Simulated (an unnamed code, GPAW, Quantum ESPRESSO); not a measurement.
# Strain slopes of the ionisation potential across programs: InSe to T-GeI2 (PBEsol, PAW set soft_1)

How strongly does the ionisation potential of these monolayers follow biaxial strain, and do independent programs agree on it?

All values are computed with PBEsol, plane waves, no spin–orbit coupling. Each program relaxed the atoms itself on the same strained lattices with its own potentials. Slopes are least-squares lines over the strains that all listed programs share, where the band edge keeps its place in the zone.

| sheet | strain range (%) | unnamed code (eV per unit strain) | QE (eV per unit strain) | GPAW (eV per unit strain) |
| --- | --- | --- | --- | --- |
| InSe | -2 to +5 | -5.1 | -5.3 | - |
| GaS | +1 to +5 | -4.5 | -4.3 | -4.8 |
| T-CdCl2 | -4 to +1 | 4.2 | 4.2 | - |
| T-PbI2 | -4 to +1 | 5.5 | 5.6 | 5.5 |
| T-CdI2 | -1 to +4 | 6.2 | 6.3 | - |
| T-CdBr2 | -4 to +1 | 7.2 | 7.1 | - |
| T-HfS2 | -4 to +4 | 7.5 | 7.4 | 7.6 |
| T-SnS2 | -4 to +3 | 8.8 | 8.8 | 8.8 |
| T-GeI2 | -4 to +4 | 8.9 | 8.9 | - |

The slopes run from -5.2 (InSe) to 8.9 eV per unit strain (T-GeI2). Programs differ by 0.1 on average and by 0.5 at most (GaS), against a spread of 14.1 between the sheets.

**Worked step.** A strain of 1 % changes the ionisation potential of InSe by -5.2 × 0.01 = -0.05 eV, taking the programs' mean slope.

Agreement between programs says nothing of the functional's own error.

Wall times in the study that this comes from, which may hold more runs than are used here, on shared hosts:

| program | run | level | formula | atoms | k-mesh | cutoff | hardware | runs | wall time |
| --- | --- | --- | --- | --- | --- | --- | --- | --- | --- |
| unnamed code | relaxation of atoms | PBEsol+D3(BJ) | various | 3 to 4 | 6×6×1 | 420 eV | 4 threads of Arm Neoverse V2 | 18 | 1.7 to 6.6 s each |
| unnamed code | SCF, states at listed k-points and DOS | PBEsol | various | 3 to 4 | 6×6×1 to 12×12×1 | 420 eV | 4 threads of Arm Neoverse V2 | 18 | 3.8 to 13 s each |
| unnamed code | relaxation of atoms | PBEsol+D3(BJ) | InSe; CdBr2 | 3 to 4 | 6×6×1 | 420 eV | 4 threads of Intel Xeon Platinum 8488C (Sapphire Rapids) | 2 | 1.4 to 5 s each |
| unnamed code | SCF, states at listed k-points and DOS | PBEsol | InSe; CdBr2 | 3 to 4 | 12×12×1 | 420 eV | 4 threads of Intel Xeon Platinum 8488C (Sapphire Rapids) | 2 | 4 to 9.7 s each |
| unnamed code | relaxation of atoms | PBEsol+D3(BJ) | various | 3 to 4 | 6×6×1 | 420 eV | 4 threads of Intel Xeon at 2.50GHz (Skylake/Cascade Lake) | 13 | 5.5 to 40 s each |
| unnamed code | SCF, states at listed k-points and DOS | PBEsol | various | 3 to 4 | 6×6×1 to 12×12×1 | 420 eV | 4 threads of Intel Xeon at 2.50GHz (Skylake/Cascade Lake) | 13 | 9.4 to 30 s each |
| unnamed code | relaxation of atoms | PBEsol+D3(BJ) | various | 3 to 4 | 6×6×1 | 420 eV | 4 threads of Arm Neoverse V1 | 18 | 2.1 to 4.6 s each |
| unnamed code | SCF, states at listed k-points and DOS | PBEsol | various | 3 to 4 | 6×6×1 to 12×12×1 | 420 eV | 4 threads of Arm Neoverse V1 | 18 | 3.9 to 12 s each |
| unnamed code | relaxation of atoms | PBEsol+D3(BJ) | PbI2 | 3 | 6×6×1 | 420 eV | 4 threads of AMD EPYC 9R14 (Zen 4) | 1 | 2.2 s |
| unnamed code | SCF, states at listed k-points and DOS | PBEsol | PbI2 | 3 | 6×6×1 | 420 eV | 4 threads of AMD EPYC 9R14 (Zen 4) | 1 | 4.2 s |
| unnamed code | relaxation of atoms | PBEsol+D3(BJ) | CdI2 | 3 | 6×6×1 | 420 eV | 4 threads of Intel Xeon 6975P-C (Granite Rapids) | 1 | 2.7 s |
| unnamed code | SCF, states at listed k-points and DOS | PBEsol | CdI2 | 3 | 6×6×1 | 420 eV | 4 threads of Intel Xeon 6975P-C (Granite Rapids) | 1 | 3 s |
| unnamed code | relaxation of atoms | PBEsol+D3(BJ) | CdI2 | 3 | 6×6×1 | 420 eV | 4 threads of AMD EPYC (Zen 3) | 1 | 8.7 s |
| unnamed code | SCF, states at listed k-points and DOS | PBEsol | CdI2 | 3 | 6×6×1 | 420 eV | 4 threads of AMD EPYC (Zen 3) | 1 | 13 s |
| unnamed code | relaxation of atoms | PBEsol+D3(BJ) | CdI2 | 3 | 6×6×1 | 420 eV | 4 threads of Arm Neoverse N1 | 1 | 7.2 s |
| unnamed code | SCF, states at listed k-points and DOS | PBEsol | CdI2 | 3 | 6×6×1 | 420 eV | 4 threads of Arm Neoverse N1 | 1 | 12 s |
| unnamed code | relaxation of atoms | PBEsol+D3(BJ) | HfS2; SnS2; GeI2 | 3 | 6×6×1 | 420 eV | 4 threads of Intel Xeon Platinum 8375C at 2.90GHz (Ice Lake) | 6 | 1.3 to 2.5 s each |
| unnamed code | SCF, states at listed k-points and DOS | PBEsol | HfS2; SnS2; GeI2 | 3 | 6×6×1 to 12×12×1 | 420 eV | 4 threads of Intel Xeon Platinum 8375C at 2.90GHz (Ice Lake) | 6 | 2.5 to 4.4 s each |
| unnamed code | relaxation of atoms | PBEsol+D3(BJ) | SnS2 | 3 | 6×6×1 | 420 eV | 4 threads of Intel Xeon at 2.70GHz | 2 | 3 to 3.4 s each |
| unnamed code | SCF, states at listed k-points and DOS | PBEsol | SnS2 | 3 | 12×12×1 | 420 eV | 4 threads of Intel Xeon at 2.70GHz | 2 | 4.1 to 4.9 s each |

Each time is that of one step. Some steps read the files of earlier runs, which need not all be listed here.

[This study's Quantum ESPRESSO runs used version 7.5.]
